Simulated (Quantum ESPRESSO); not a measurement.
# CaO (Lime): pressure against volume, fitted and tested on a withheld row

System: CaO (Lime), 1 Ca and 1 O in the cell, space group Fm-3m. From the study “CaO (Lime): from strain to phonon shift”.

Method: DFT LDA, scalar-relativistic, plane waves, PseudoDojo norm-conserving pseudopotentials (Quantum ESPRESSO 7.5). Settings shared by all rows: cutoff 92 Ry, 8×8×8 k-mesh, fixed occupations, SCF threshold 1.00e-12 Ry.

Each row is one run; the cell is scaled evenly and the fractional positions agree within 0.0002.

The table, with one value held back (times on 4 MPI ranks of Intel Xeon Platinum 8488C (Sapphire Rapids), shared host):

```csv
volume (Å³/atom),pressure (GPa),time
12.231,9.15,5.3 s
12.622,4.20,7.3 s
13.012,0.00,6.3 s
13.402,?,7.3 s
13.793,-6.62,6.9 s
```

What pressure should the row at volume = 13.402 Å³/atom hold? Fit a suitable law to the other rows.

**Law.** The bulk modulus is B = −dP/d ln V, and it changes with volume, so the pressure is fitted as a parabola in u = ln(V/13.012). In symbols, P = c0 + c1 u + c2 u², with pressure in GPa.

**Fit.** Least squares on 4 rows gives c0 = -0.011265, c1 = -130.113 and c2 = 287.68.

```csv
volume (Å³/atom),u,computed,fit,computed − fit
12.231,-0.061898,9.15,9.145,0.005
12.622,-0.030431,4.20,4.215,-0.015
13.012,0,0.00,-0.011,0.011
13.793,0.058289,-6.62,-6.618,-0.002
```

At V = 13.012, where u = 0, the slope gives B = −dP/d ln V = 130 GPa. The fit crosses zero pressure at u = -8.7e-5, V = 13.01 Å³/atom.

**Prediction.** At volume = 13.402 Å³/atom, u = 0.029532, so the law predicts -3.603 GPa. The computed value is -3.58 GPa, 0.023 above the prediction (0.6 % of it). The row lies between fitted rows, so this is an interpolation.

[Host names and launcher messages were left out of these logs when they were recorded.]

[Logs are printed without paths, hosts, clocks, repeated set-up lines and the standing remarks that a program may print on its own settings, such as how far it seeks lower states.]

[Hosts, paths, dates, database ids (printed as entryN), source tags and the programs' standing remarks are cut or masked in the printed files.]
